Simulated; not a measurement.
# TeWS (model structure) sheet: optical absorption, part 2 of 2

A sheet has no bulk dielectric constant, so the results for TeWS (model structure) are given per area. The structure is a model built here, which may or may not match a known phase.

DFT, PBE, plane-wave PAW, default files, scalar-relativistic, independent-particle optical response without local fields.

So far: The structure; Relaxation.

## Step 3: Ground state and bands

First the ground state: is it a metal or has it a gap?

This step: DFT, PBE, plane-wave PAW, default files, scalar-relativistic, ground state.

File input.yaml:

```yaml
crystal:
  lattice:
    - [3.3664960631, 2.9e-09, 0.0]
    - [-1.683248034, 2.9154711109, 0.0]
    - [0.0, 0.0, 30.5169985677]
  atoms:
    - { symbol: W, position: [0.0, 0.0, 0.3092705358] }
    - { symbol: Te, position: [0.3333333333, 0.6666666667, 0.3719017568] }
    - { symbol: S, position: [0.3333333333, 0.6666666667, 0.2607971367] }
  periodic: [true, true, false]
kpoints:
  mp_grid: { grid: [9, 9, 1] }
  band_path:
    path:
      - [0.0, 0.0, 0.0]
      - [0.5, 0.0, 0.0]
      - [0.33333333, 0.33333333, 0.0]
      - [0.0, 0.0, 0.0]
    npoints: 20
scf:
  occupations: { method: fermi_dirac, width: 0.05 }
  n_extra_bands: 7
hamiltonian:
  xc: pbe
  pseudopotentials: { kind: paw }
output:
  forces: true
  stress: true
  populations: true
  write_bands: true
```

Launch:

```sh
$ dft run input.yaml --threads 4 --pin off --max-ram 8192MiB --backend cpu --events-out ev --progress --plain --runs-dir out
```

Numbers of over 12 decimals in the logs are rounded to 6 here.

Log:

```text
[...]
Crystal: 3 atoms, lattice volume = 299.522 Å³
Basis set: ecut = 420 eV, 5897 PW (Γ), exchange–correlation on 48×48×432 points (8 copies of the dense FFT grid, shifted against one another)
Bands: 25, of which v1, the nominal top of the filled ones, is band 18 counted from 1 (17 counted from 0)
Symmetry: 6 space group operations
[...]
k-points: 12 of 81 (time reversal used)
[...]
SCF iter   1: F=—  HF=-18267.951751 eV  |F-HF|=—  |Δ(HF+E_count)|=         —  Δρ=2.42e-3  dr2=1.54e-2  ethr=1.77e-3  ⟨swp⟩=16.8  Hψ=2736  notcnv=0  defer=1
[...]
SCF iter   9: F=-18267.959157 eV  HF=-18267.959157 eV  |F-HF|=3.81e-9  |Δ(HF+E_count)|=   3.44e-7  Δρ=1.41e-6  dr2=2.05e-8  ethr=1.85e-10  ⟨swp⟩=11.0  Hψ=1466  notcnv=0
SCF 1 converged in 9 iterations: F = -18267.959157 eV  dr2 = 2.05e-8
[...]
NSCF: frozen V_eff on 61 k-points
SCF converged after 9 iterations
an eigenvalue changed by more than its tolerance at an iteration that met the thresholds in force, so the SCF went on 1 time: the last check found none over its tolerance
Free energy (F): -18267.959157 eV
[...]
Internal energy: -18267.959156 eV  (E = F + TS)
E sigma→0 (E₀):  -18267.959157 eV
Entropy (-TS):   -0.000000 eV (-0.000 meV/atom)
Fermi energy:    -4.390592 eV
[...]
--- Forces (eV/Å), atoms counted from 1 ---
  atom   1  W      0.00000000     0.00000000     0.01277981
  atom   2  Te    -0.00000000     0.00000000     0.00448233
  atom   3  S      0.00000000     0.00000000    -0.01727166
  max |Σ_I F_I| component: 9.52e-6 eV/Å
--- 2D stress c σ (N/m, compression-positive) ---
        0.034764       0.000000       0.000000
        0.000000       0.034764       0.000000
        0.000000       0.000000       0.000000
  P = ½ c Tr σ = 0.0348 N/m
--- Band table (eV; the first three rows and the last of 12) ---
  k-point 0: bands = [... 14 lower, -7.7086, -5.9759, -5.9759, -4.9805, -2.3780, -2.3780, -1.4367, -1.4266, ... 3 higher]
  k-point 1: bands = [... 14 lower, -7.5765, -6.3150, -6.1326, -5.0849, -2.5787, -2.3127, -2.2938, -1.5642, ... 3 higher]
  k-point 2: bands = [... 14 lower, -7.8571, -6.9139, -6.2501, -5.5904, -3.3905, -2.6126, -2.2478, -1.3301, ... 3 higher]
  k-point 11: bands = [... 14 lower, -8.7026, -8.4728, -7.2112, -5.3148, -3.7710, -2.6023, -1.7589, -0.3423, ... 3 higher]
  the weakly bound empty levels are not read free of the cell's end (no_gap_told)
--- Löwdin populations: 3 sites ---
  site symbol       q [e]
     0      W     13.6831
     1     Te     15.9280
     2      S      6.1401
  spilling = 0.006912 (of n_electrons = 36.000000)
```

Wall time 11 s (4 threads of AMD EPYC 7R43, shared host); peak memory 0.79 GiB; 39 s of CPU time.

The column dr2 measures how far the density is from self-consistency, as an energy; F and HF (Harris–Foulkes) agree once it is small.

This step gave:

```
free energy                  : -18267.9592 eV
Fermi energy                 : -4.391 eV
gap by band count            : 1.210 eV
electrons                    : 36
symmetry operations          : 6
gap on the path              : 1.210 eV
least direct gap on the path : 1.544 eV
```

There is a gap, 1.21 eV on the path, so no carriers' term is needed. The cell is left with forces up to 0.02 eV/Å after its relaxation.

Electronic bands along the path, in eV, zero at the Fermi level; v1 is the highest filled band, c1 the lowest empty one:

| point | v4 | v3 | v2 | v1 | c1 | c2 | c3 | c4 |
| --- | --- | --- | --- | --- | --- | --- | --- | --- |
| Γ | -3.32 | -1.58 | -1.58 | -0.59 | 2.01 | 2.01 | 2.95 | 2.96 |
| halfway | -3.50 | -2.62 | -1.83 | -1.36 | 0.92 | 1.67 | 2.26 | 3.15 |
| M | -3.87 | -2.81 | -1.57 | -1.43 | 1.46 | 1.48 | 2.42 | 3.48 |
| halfway | -4.07 | -3.33 | -2.75 | -1.06 | 1.08 | 1.87 | 2.48 | 2.95 |
| K | -4.31 | -4.08 | -2.82 | -0.92 | 0.62 | 1.79 | 2.63 | 4.05 |
| halfway | -3.87 | -2.63 | -2.34 | -1.16 | 0.70 | 1.51 | 2.07 | 3.24 |
| Γ | -3.32 | -1.58 | -1.58 | -0.59 | 2.01 | 2.01 | 2.95 | 2.96 |

## Step 4: Spectrum

With the density converged, the vertical transitions are summed over the zone.

This step: DFT, PBE, plane-wave PAW, default files, scalar-relativistic, independent-particle optical response without local fields.

input.yaml, the sections that differ from step 3:

```yaml
kpoints:
  mp_grid: { grid: [9, 9, 1] }
scf:
  occupations: { method: fixed }
output:
  optics:
    e_range: [0, 12]
    de: 0.05
    sigma: 0.1
    nscf_kmesh: { grid: [18, 18, 1] }
    bands: { spectra_wanted_up_to: 12 }
# crystal, hamiltonian: as in step 3
```

Log:

```text
[...]
Crystal: 3 atoms, lattice volume = 299.522 Å³
Basis set: ecut = 420 eV, 5897 PW (Γ)
Bands: 22, of which v1, the nominal top of the filled ones, is band 18 counted from 1 (17 counted from 0)
Symmetry: 6 space group operations
[...]
k-points: 12 of 81 (time reversal used)
[...]
SCF iter   1: F=—  HF=-18267.952469 eV  |F-HF|=—  |Δ(HF+E_count)|=         —  Δρ=2.42e-3  dr2=1.49e-2  ethr=1.77e-3  ⟨swp⟩=7.4  Hψ=1491  notcnv=0  defer=22
[...]
SCF iter  13: F=-18267.959185 eV  HF=-18267.959185 eV  |F-HF|=3.64e-11  |Δ(HF+E_count)|=  3.64e-12  Δρ=2.05e-8  dr2=3.29e-12  ethr=1.00e-12  ⟨swp⟩=13.3  Hψ=1683  notcnv=0
SCF 1 converged in 13 iterations: F = -18267.959185 eV  dr2 = 3.29e-12
[...]
output.optics: what the bands over the 58 summed would add to eps1, eps2 and the energy-loss function is held between a lower and an upper bound (8 Lanczos steps). eps1, eps2 and their loss function (loss_summed_bands) are given on every row as the summed bands alone make them. Along an axis, on a row where the two bounds hold the loss function to about 1 % of the greater of itself and 0.5 % of |1/eps|, its cell (loss_completed) is given, with the completed eps1 and eps2 that it is formed of (a cell that is left empty reads nan in the table and null in the record). The two bounds hold it so along every axis on all 241 rows up to 12.000 eV. [rest of the remark cut]
SCF converged after 13 iterations
Free energy (F): -18267.959185 eV
[...]
Internal energy: -18267.959185 eV  (E = F + TS)
E sigma→0 (E₀):  -18267.959185 eV
Fermi energy:    -4.980396 eV
[...]
--- Band table (eV; the first three rows and the last of 12) ---
  k-point 0: bands = [... 14 lower, -7.7085, -5.9758, -5.9758, -4.9804, -2.3780 (-2.3779°), -2.3780 (-2.3779°), -1.4359, -1.4265]
  k-point 1: bands = [... 14 lower, -7.5764, -6.3149, -6.1325, -5.0848, -2.5786, -2.3125 (-2.3125°), -2.2938, -1.5641]
  k-point 2: bands = [... 14 lower, -7.8570, -6.9138, -6.2500, -5.5903, -3.3904, -2.6125, -2.2477, -1.3300]
  k-point 11: bands = [... 14 lower, -8.7025, -8.4727, -7.2111, -5.3148, -3.7709, -2.6022, -1.7588, -0.3422]
  ° read free of the cell's end (the report's vacuum.weakly_bound_levels)
```

Elapsed: 74 s, on 4 threads; peak memory 1.4 GiB.

This step gave:

| Property | Result |
| --- | --- |
| static polarisability along x | 8.669 Å |
| onset (0.5 % absorbance, or the direct gap if higher) | 1.544 eV |
| strongest absorbance peak | 3.616 eV |
| peak absorbance | 28.55 % |
| least direct gap on the mesh | 1.544 eV |
| bands summed | 58 |
| spectra valid up to | 16.65 eV |
| program's estimate of the k-sum error in Im epsilon | 0.08 % |
| electrons in the f-sum | 23.36 |

The absorbance of the free sheet, E ∥ x or y has structure finer than the step of the table below, so its rows give means over 0.5 eV, whole bins alone (the curve runs from 0 to 12 eV). Peaks (eV: height): 2.15: 14.4, 2.85: 22.9, 3.60: 28.5, 4.55: 20.0, 5.85: 17.4, 9.00: 14.1.

Table of absorbance of the free sheet, E ∥ x or y by photon energy; means over each step:

photon energy (eV), absorbance of the free sheet, E ∥ x or y (%) and a bar:
```
      1.0        0.0 
      1.5        2.2 ###
      2.0       10.7 ##############
      2.5        9.7 #############
      3.0       18.6 ########################
      3.5       23.2 ##############################
      4.0       16.1 #####################
      4.5       16.2 #####################
      5.0       14.0 ##################
      5.5       15.8 ####################
      6.0       15.0 ###################
      6.5       13.9 ##################
      7.0       10.5 ##############
      7.5       11.0 ##############
      8.0       10.2 #############
      8.5       11.6 ###############
      9.0       12.9 #################
      9.5       12.2 ################
     10.0       11.4 ###############
     10.5       11.2 ###############
     11.0        9.8 #############
     11.5        9.7 #############
```

The Im polarisability per area, E ∥ x or y has structure finer than the step of the table below, so its rows give means over 0.5 eV, whole bins alone (the curve runs from 0 to 12 eV). Peaks (eV: height): 2.15: 12.4, 2.85: 16.8, 3.60: 18.2, 4.55: 8.77.

The Im polarisability per area, E ∥ x or y by photon energy; means over each step:

| photon energy (eV) | Im polarisability per area, E ∥ x or y (Å) |
| --- | --- |
| 1.0 | 0 |
| 1.5 | 2.17 |
| 2.0 | 9.41 |
| 2.5 | 6.87 |
| 3.0 | 12.4 |
| 3.5 | 14.1 |
| 4.0 | 7.83 |
| 4.5 | 6.87 |
| 5.0 | 5.16 |
| 5.5 | 5.41 |
| 6.0 | 4.69 |
| 6.5 | 3.98 |
| 7.0 | 2.64 |
| 7.5 | 2.59 |
| 8.0 | 2.24 |
| 8.5 | 2.43 |
| 9.0 | 2.60 |
| 9.5 | 2.31 |
| 10.0 | 2.04 |
| 10.5 | 1.91 |
| 11.0 | 1.56 |
| 11.5 | 1.48 |

Table of Re polarisability per area, E ∥ x or y by photon energy:

| photon energy (eV) | Re polarisability per area, E ∥ x or y (Å) |
| --- | --- |
| 0.00 | 8.67 |
| 0.25 | 8.73 |
| 0.50 | 8.94 |
| 0.75 | 9.33 |
| 1.00 | 9.99 |
| 1.25 | 11.2 |
| 1.50 | 14.8 |
| 1.75 | 13.9 |
| 2.00 | 13.1 |
| 2.25 | 5.04 |
| 2.50 | 9.54 |
| 2.75 | 13.7 |
| 3.00 | 3.25 |
| 3.25 | 5.39 |
| 3.50 | 7.28 |
| 3.75 | -5.16 |
| 4.00 | -3.82 |
| 4.25 | -1.11 |
| 4.50 | 0.693 |
| 4.75 | -2.62 |
| 5.00 | -0.756 |
| 5.25 | -0.756 |
| 5.50 | -1.89 |
| 5.75 | -0.986 |
| 6.00 | -2.58 |
| 6.25 | -1.35 |
| 6.50 | -2.47 |
| 6.75 | -2.59 |
| 7.00 | -1.31 |
| 7.25 | -1.77 |
| 7.50 | -1.11 |
| 7.75 | -1.53 |
| 8.00 | -1.11 |
| 8.25 | -0.969 |
| 8.50 | -0.726 |
| 8.75 | -1.01 |
| 9.00 | -1.11 |
| 9.25 | -1.36 |
| 9.50 | -1.40 |
| 9.75 | -1.41 |
| 10.00 | -1.50 |
| 10.25 | -1.41 |
| 10.50 | -1.28 |
| 10.75 | -1.55 |
| 11.00 | -1.68 |
| 11.25 | -1.32 |
| 11.50 | -1.41 |
| 11.75 | -1.44 |
| 12.00 | -1.52 |

## Step 5: Static response with local fields

Perturbation theory gives the static response with local fields and the functional's kernel, and it needs no empty bands.

This step: DFT, PBE, plane-wave PAW, default files, scalar-relativistic, static field response by perturbation theory with local fields.

input.yaml, as its differences from that of step 4:

```diff
@@ -17,8 +17,2 @@
   pseudopotentials: { kind: paw }
-output:
-  optics:
-    e_range: [0, 12]
-    de: 0.05
-    sigma: 0.1
-    nscf_kmesh: { grid: [18, 18, 1] }
-    bands: { spectra_wanted_up_to: 12 }
+dielectric: {}
```

Log:

```text
[...]
Crystal: 3 atoms, lattice volume = 299.522 Å³
Basis set: ecut = 420 eV, 5897 PW (Γ), exchange–correlation on 48×48×432 points (8 copies of the dense FFT grid, shifted against one another)
Bands: 22, of which v1, the nominal top of the filled ones, is band 18 counted from 1 (17 counted from 0)
Symmetry: 6 space group operations
k-points: 25 of 81 (irreducible under 2 space group operations, time reversal used)
[...]
SCF iter   1: F=—  HF=-18267.952409 eV  |F-HF|=—  |Δ(HF+E_count)|=         —  Δρ=2.42e-3  dr2=1.49e-2  ethr=1.77e-3  ⟨swp⟩=7.4  Hψ=3138  notcnv=0  defer=47
[...]
SCF iter  12: F=-18267.959157 eV  HF=-18267.959157 eV  |F-HF|=4.37e-11  |Δ(HF+E_count)|=  1.24e-10  Δρ=5.23e-8  dr2=9.08e-11  ethr=1.00e-12  ⟨swp⟩=13.0  Hψ=3044  notcnv=0
SCF 1 converged in 12 iterations: F = -18267.959157 eV  dr2 = 9.08e-11
[...]
DFPT response loops at Γ: preconditioner auto → none (the input reference at scf.mixing.eps_inf says where Resta's filter doesn't serve); β = 0.50; Broyden in place of MSR1
── the response to a field inside a basis, on 12×12×1 k-points: an SCF that follows is theirs, and a resumed run solves both again ──
Bands: 19, of which v1, the nominal top of the filled ones, is band 18 counted from 1 (17 counted from 0)
k-points: 42
[...]
Eigensolver: Dense (42 Hₖ)
SCF iter   1: F=—  HF=-18267.950119 eV  |F-HF|=—  |Δ(HF+E_count)|=         —  Δρ=7.45e-5  dr2=3.78e-6  ethr=1.00e-1
[...]
SCF iter   4: F=-18267.950124 eV  HF=-18267.950125 eV  |F-HF|=4.95e-8  |Δ(HF+E_count)|=   2.60e-7  Δρ=2.24e-6  dr2=6.17e-8  ethr=2.94e-9
SCF 1 converged in 4 iterations: F = -18267.950124 eV  dr2 = 6.17e-8
[...]
SCF converged after 12 iterations
Free energy (F): -18267.959157 eV
[...]
Internal energy: -18267.959157 eV  (E = F + TS)
E sigma→0 (E₀):  -18267.959157 eV
Fermi energy:    -4.980513 eV
[...]
--- Band table (eV; the first three rows and the last of 25) ---
  k-point 0: bands = [... 14 lower, -7.7086, -5.9759, -5.9759, -4.9805, -2.3781 (-2.3780°), -2.3781 (-2.3780°), -1.4374, -1.4266]
  k-point 1: bands = [... 14 lower, -7.5765, -6.3150, -6.1326, -5.0849, -2.5787, -2.3127 (-2.3127°), -2.2939, -1.5642]
  k-point 2: bands = [... 14 lower, -7.8571, -6.9139, -6.2501, -5.5904, -3.3905, -2.6126, -2.2478, -1.3302]
  k-point 24: bands = [... 14 lower, -8.4493, -7.8282, -6.8401, -5.6485, -3.6062, -2.7754, -2.1241, -1.0445]
  ° read free of the cell's end (the report's vacuum.weakly_bound_levels)
--- Dielectric response (ions clamped): 3 representative field directions + reference, inside a basis on a mesh of 144 k-points (Σ response iterations 21) ---
  ε∞ (high-frequency dielectric tensor):
        4.417963    -0.000000     0.000000
       -0.000000     4.417963     0.000000
        0.000000     0.000000     1.186749
  α∞ (the layer's polarisability for a field applied outside it; Å, Gaussian; ε∞ is over the cell's 30.517 Å):
        8.300406    -0.000000     0.000000
       -0.000000     8.300406     0.000000
        0.000000     0.000000     0.453513
  Born effective charges Z* (e; rows j = field, columns β = displacement):
    site 0:
        -1.61179    0.00000   -0.00000
         0.00000   -1.61179   -0.00000
        -0.00000   -0.00000   -0.06764
    site 1:
         1.52094   -0.00000    0.00000
        -0.00000    1.52094    0.00000
         0.00000    0.00000    0.05316
    site 2:
         0.09086   -0.00000    0.00000
        -0.00000    0.09086    0.00000
         0.00000    0.00000    0.01449
  Z* charge neutrality: 9.007e-4 e pre-enforcement
  solved inside a basis spanned on kpoints, on 12×12×1 k-points transformed towards the longest dipole: ε∞ is read to err by 1.3e-2, Z* by 1.7e-2 e (field_mesh: kpoints solves on kpoints); Z* is corrected for what the basis lacks
```

Wall time 60 s (4 threads); peak memory 1.4 GiB; 3.7 min of CPU time.

This step gave:

| Item | Value |
| --- | --- |
| static polarisability along x | 8.300 Å |

Polarisability per area with local fields (Å):

```
8.30 0.00 0.00
0.00 8.30 0.00
0.00 0.00 0.45
```

Diagonal elements. Born, by row:

| atom | Z*xx (e) | Z*yy (e) | Z*zz (e) |
| --- | --- | --- | --- |
| W1 | -1.612 | -1.612 | -0.068 |
| Te2 | 1.521 | 1.521 | 0.053 |
| S3 | 0.091 | 0.091 | 0.014 |

The principal values of the polarisability per area with local fields are 0.45, 8.30 and 8.30 Å.

## Step 6: Summary of results

| Property | Result |
| --- | --- |
| gap on the path | 1.21 eV |
| least direct gap on the path | 1.54 eV |
| static polarisability along x | 8.67 Å |
| onset (0.5 % absorbance, or the direct gap if higher) | 1.54 eV |
| strongest absorbance peak | 3.62 eV |
| peak absorbance | 28.6 % |
| static polarisability along x (static response with local fields) | 8.30 Å |

**Reading.** At this level (PBE, independent particles) the TeWS sheet has a static in-plane polarisability of 8.67 Å (8.30 Å with local fields) and absorbs 11.6 % of green light at normal incidence. The gap is indirect (1.21 eV), so absorption without phonons can begin only at the direct gap of 1.54 eV. Lines 0.1 eV wide carry a tail of absorption under the direct gap, past the threshold already at 1.45 eV. In the base run the highest peak of the absorbance is 28.6 % of normally incident light, at 3.62 eV (E ∥ x, up to 12 eV). With local fields and the functional's kernel the static response is 8.30 against 8.67 for independent particles (-4 %). In the base spectrum excitons and phonon-assisted transitions are missing, and so are local fields; PBE gaps are as a rule too small, which pulls the onset down and the polarisability up. In the base run ε includes the program's bounded estimate of what the bands above those summed add. Spin-orbit coupling is left out although heavy atoms are present. In the base run the cell is 30.5 Å high, and the in-plane polarisability is (ε − 1) times that height over 4π; a run in another cell uses its own height.

[Logs are printed without paths, hosts, clocks, repeated set-up lines and the standing remarks that a program may print on its own settings, such as how far it seeks lower states.]

[Hosts, paths, dates, database ids (printed as entryN), source tags and the programs' standing remarks are cut or masked in the printed files.]
